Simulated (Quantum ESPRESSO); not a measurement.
# CrAgS2: parallel and opposed starts

A self-consistent run ends on one state, which hangs on the start. Several orders of CrAgS2 are started in Quantum ESPRESSO and their energies compared.

Program: Quantum ESPRESSO 7.5. Level of theory: LDA; plane waves with GBRV 1.5 LDA potentials, no spin-orbit coupling. Results are calculated unless marked as measured.

Most raw output is cut from this account.

The database entry behind the starting cell differs from later determinations by our own check (c about 0.3 % short), so it need not match the best structure at ambient conditions.

**1. Starting point**

It takes space group R3m (No. 160, trigonal). Conventional cell: a = 3.497 Å, b = 3.497 Å, c = 20.481 Å, α = 90.00°, β = 90.00°, γ = 120.00°. Nearest to Cr lie 6 S at 2.39 to 2.45 Å. Ag has 4 S at 2.36 to 2.71 Å nearest. Nearest to S lie 1 Ag at 2.36 Å and 3 Cr at 2.39 Å. S has 3 Cr at 2.45 Å and 3 Ag at 2.71 Å nearest. Farther neighbours and most contacts between anions are not listed.

The cell comes from the Crystallography Open Database.

**2. Start 1: ferro +**

The signs are those of the starting moments on the seeded atoms, the atoms that are given a moment.

Input file pw.in:

```
&CONTROL
  calculation = 'scf'
  prefix = 'pwscf'
  outdir = './tmp'
  pseudo_dir = './pseudo'
  disk_io = 'nowf'
/
&SYSTEM
  ibrav = 0
  celldm(1) = 8
  nat = 4
  ntyp = 3
  ecutwfc = 40
  ecutrho = 280
  nbnd = 33
  occupations = 'smearing'
  smearing = 'fd'
  degauss = 0.00367493
  nspin = 2
  starting_magnetization(1) = 0.2143
  starting_magnetization(2) = 0
  starting_magnetization(3) = 0
/
&ELECTRONS
  conv_thr = 8d-09
  electron_maxstep = 150
  mixing_beta = 0.3
/
ATOMIC_SPECIES
Cr     51.9961 cr_lda_v1.5.uspp.F.UPF
Ag    107.8682 ag_lda_v1.4.uspp.F.UPF
S      32.0600 s_lda_v1.4.uspp.F.UPF
CELL_PARAMETERS alat
   0.4130705092666    0.2384863697119    1.6126450316025
  -0.4130705092666    0.2384863697119    1.6126450316025
   0.0000000000000   -0.4769727394473    1.6126450316025
ATOMIC_POSITIONS crystal
Cr      0.0000000000    0.0000000000    0.0000000000
Ag      0.1560000000    0.1560000000    0.1560000000
S       0.2713000000    0.2713000000    0.2713000000
S       0.7341000000    0.7341000000    0.7341000000
K_POINTS automatic
6 6 6 0 0 0
```

Run with:

```sh
> OMP_NUM_THREADS=1 mpirun -n 4 pw.x -nk 4 -in pw.in > pw.out
```

The job ended after 93 s (4 MPI ranks of Arm Neoverse V2, shared host; peak memory 0.57 GiB; 6.2 min of CPU time).

Spin moment in the atom's sphere by atom:

```csv
atom,spin moment in the atom's sphere (μB)
Cr1,2.65
Ag2,0.01
S3,-0.05
S4,-0.01
```

This step gave:

```yaml
smearing_term_ts: 5.78e-4 eV
magnetization: 2.998 μB
absolute_magnetization: 3.223 μB
final_state: ferromagnetic
```

**3. Run 2 (antiferro q=(0,0,1/2) +−)**

This order needs a doubled cell of 8 atoms. The wavevector q is in fractions of the reciprocal vectors of the crystal's primitive cell, as the cells of these inputs are built from it; moments change sign between cells as cos(2π q·R).

Input file pw.in:

```
&CONTROL
  calculation = 'scf'
  prefix = 'pwscf'
  outdir = './tmp'
  pseudo_dir = './pseudo'
  disk_io = 'nowf'
/
&SYSTEM
  ibrav = 0
  celldm(1) = 8
  nat = 8
  ntyp = 4
  ecutwfc = 40
  ecutrho = 280
  nbnd = 58
  occupations = 'smearing'
  smearing = 'fd'
  degauss = 0.00367493
  nspin = 2
  starting_magnetization(1) = 0.2143
  starting_magnetization(2) = -0.2143
  starting_magnetization(3) = 0
  starting_magnetization(4) = 0
/
&ELECTRONS
  conv_thr = 1.6d-08
  electron_maxstep = 150
  mixing_beta = 0.3
/
ATOMIC_SPECIES
Cr1    51.9961 cr_lda_v1.5.uspp.F.UPF
Cr2    51.9961 cr_lda_v1.5.uspp.F.UPF
Ag    107.8682 ag_lda_v1.4.uspp.F.UPF
S      32.0600 s_lda_v1.4.uspp.F.UPF
CELL_PARAMETERS alat
   0.4130705092666    0.2384863697119    1.6126450316025
  -0.4130705092666    0.2384863697119    1.6126450316025
   0.0000000000000   -0.9539454788947    3.2252900632050
ATOMIC_POSITIONS crystal
Cr1     0.0000000000    0.0000000000    0.0000000000
Cr2     0.0000000000    0.0000000000    0.5000000000
Ag      0.1560000000    0.1560000000    0.0780000000
Ag      0.1560000000    0.1560000000    0.5780000000
S       0.2713000000    0.2713000000    0.1356500000
S       0.2713000000    0.2713000000    0.6356500000
S       0.7341000000    0.7341000000    0.3670500000
S       0.7341000000    0.7341000000    0.8670500000
K_POINTS automatic
6 6 3 0 0 0
```

Elapsed: 7.9 min, on 4 MPI ranks; peak memory 1.2 GiB; 31 min of CPU time.

Spin moment in the atom's sphere by atom:

| atom | spin moment in the atom's sphere (μB) |
| --- | --- |
| Cr1 | 2.52 |
| Cr2 | -2.52 |
| Ag3 | 0.00 |
| Ag4 | 0.00 |
| S5 | -0.02 |
| S6 | 0.02 |
| S7 | 0.01 |
| S8 | -0.01 |

Numbers from this step:

```yaml
smearing_term_ts: 2.53e-4 eV
magnetization: 0 μB
absolute_magnetization: 6.141 μB
final_state: antiferromagnetic
```

**4. Run 3 (no spin polarisation)**

Input file pw.in:

```
&CONTROL
  calculation = 'scf'
  prefix = 'pwscf'
  outdir = './tmp'
  pseudo_dir = './pseudo'
  disk_io = 'nowf'
/
&SYSTEM
  ibrav = 0
  celldm(1) = 8
  nat = 4
  ntyp = 3
  ecutwfc = 40
  ecutrho = 280
  nbnd = 31
  occupations = 'smearing'
  smearing = 'fd'
  degauss = 0.00367493
/
&ELECTRONS
  conv_thr = 8d-09
  electron_maxstep = 150
  mixing_beta = 0.3
/
ATOMIC_SPECIES
Cr     51.9961 cr_lda_v1.5.uspp.F.UPF
Ag    107.8682 ag_lda_v1.4.uspp.F.UPF
S      32.0600 s_lda_v1.4.uspp.F.UPF
CELL_PARAMETERS alat
   0.4130705092666    0.2384863697119    1.6126450316025
  -0.4130705092666    0.2384863697119    1.6126450316025
   0.0000000000000   -0.4769727394473    1.6126450316025
ATOMIC_POSITIONS crystal
Cr      0.0000000000    0.0000000000    0.0000000000
Ag      0.1560000000    0.1560000000    0.1560000000
S       0.2713000000    0.2713000000    0.2713000000
S       0.7341000000    0.7341000000    0.7341000000
K_POINTS automatic
6 6 6 0 0 0
```

Run time: 44 s. Hardware: 4 MPI ranks; peak memory 0.45 GiB; 3 min of CPU time.

This step gave:

```yaml
smearing_term_ts: 0.05970 eV
final_state: non-magnetic (no spin polarisation)
```

**5. Energies of the orders**

An order is kept where moments of 0.15 μB or more survive with the typed signs; meshes match where a doubled cell samples the same k points as the first cell.

Orders:

```csv
start,final state,typed order kept,energy over the lowest (meV a seeded atom),largest site moment (μB),net moment (μB a cell of the first run),mesh matched,CPU time (s)
ferro +,ferromagnetic,yes,3.774,2.648,2.998,yes,370.8
"antiferro q=(0,0,1/2) +-",antiferromagnetic,yes,0,2.523,0,yes,1889
no spin polarisation,non-magnetic,-,794.2,0,0,yes,177.1
```

**6. Results**

```json
{"lowest state found": "antiferromagnetic (from antiferro q=(0,0,1/2) +-)", "largest site moment": "2.52 μB", "next state with moments": "ferromagnetic, 3.77 meV a seeded atom higher", "state without moments": "794 meV a seeded atom higher"}
```

Forming the moments gains more than four times the spread of the orders, as local moments do. This is the lowest of 3 collinear or spinless starts, no proof of the ground state. No Hubbard term acts here. In such compounds local and semilocal functionals without one often delocalise the d electrons, and can shrink or lose moments and miss the size, sign and order of the couplings.

[Logs and program files are shortened in this print: banners, set-up blocks, solver, clock and traceback lines can be left out without a mark of their own.]

[Logs are printed without paths, hosts, clocks, repeated set-up lines and the standing remarks that a program may print on its own settings, such as how far it seeks lower states.]

[Hosts, paths, dates, database ids (printed as entryN), source tags and the programs' standing remarks are cut or masked in the printed files.]

[Where a cell is said to come from a database of computed structures, the database is the Materials Project.]
